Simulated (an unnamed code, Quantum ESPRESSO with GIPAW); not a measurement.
# CaC2: reducing one 43Ca shielding tensor by hand

A GIPAW calculation (PBE, plane-wave PAW, Quantum ESPRESSO with GIPAW in a patched development version; no macroscopic shape term) gives this shielding tensor, in ppm and Cartesian axes, for one Ca site of CaC2 (atom 1; CaC10; site symmetry 4/mmm):

```
   1022.98        0.00        0.00
      0.00     1022.98        0.00
      0.00        0.00     1040.61
```

The cell is the I4/mmm form of a database entry, static and at 0 K.

**Task.** Find the isotropic shielding, the principal values, span and skew, and the reduced anisotropy and asymmetry.

1. The isotropic value is a third of the trace: (1022.98 + 1022.98 + 1040.61) / 3 = 1028.9 ppm.

2. Line positions depend to first order on the symmetric part alone, (σ + σᵀ)/2, which here differs from the tensor by rounding at most. Less the isotropic value it is

```
     -5.88        0.00        0.00
      0.00       -5.88        0.00
      0.00        0.00       11.75
```

3. For this traceless matrix D, let p = tr(D²)/6 = 34.54 and q = det(D)/2 = 203.0. With φ = arccos(q / p^(3/2)) / 3 = 0.00°, the eigenvalues are 2√p cos(φ + 120°·m): 11.8, -5.9 and -5.9. So σ11 = 1023.0, σ22 = 1023.0 and σ33 = 1040.6 ppm.

4. Span Ω = σ33 − σ11 = 17.6 ppm. Skew κ = 3(σ_iso − σ22)/Ω = 1.00.

5. In the Haeberlen order, zz is the value farthest from σ_iso (1040.6), yy the nearest (1023.0). The reduced anisotropy is σ_zz − σ_iso = 11.8 ppm and η = (σ_yy − σ_xx)/(σ_zz − σ_iso) = 0.00. η = 0 and κ = ±1 follow from the axis through the site.

6. From the shielding alone, a static powder pattern of a rigid site is 17.6 ppm wide, with its peak 17.6 ppm from the most shielded edge; the quadrupolar coupling of this nucleus reshapes it and can swamp it.

Wall times in the study that this comes from, which may hold more runs than are used here (PBE, CaC2, 3 atoms, k-mesh 9×9×9, cutoff 55 Ry), all on 2 MPI ranks of Arm Neoverse V2, shared host:

| program | run | wall time |
| --- | --- | --- |
| Quantum ESPRESSO's pw.x | SCF | 62 s |
| Quantum ESPRESSO's gipaw.x | NMR shieldings | 8.3 min |

Each time is that of one step. Some steps read the files of earlier runs, which need not all be listed here.

[Banner, clock, file and message-heading lines were taken out of the pw.x and gipaw.x logs.]

[Logs are printed without paths, hosts, clocks, repeated set-up lines and the standing remarks that a program may print on its own settings, such as how far it seeks lower states.]

[Hosts, paths, dates, database ids (printed as entryN), source tags and the programs' standing remarks are cut or masked in the printed files.]

[This study's Quantum ESPRESSO runs used a patched development version (8.0dev).]
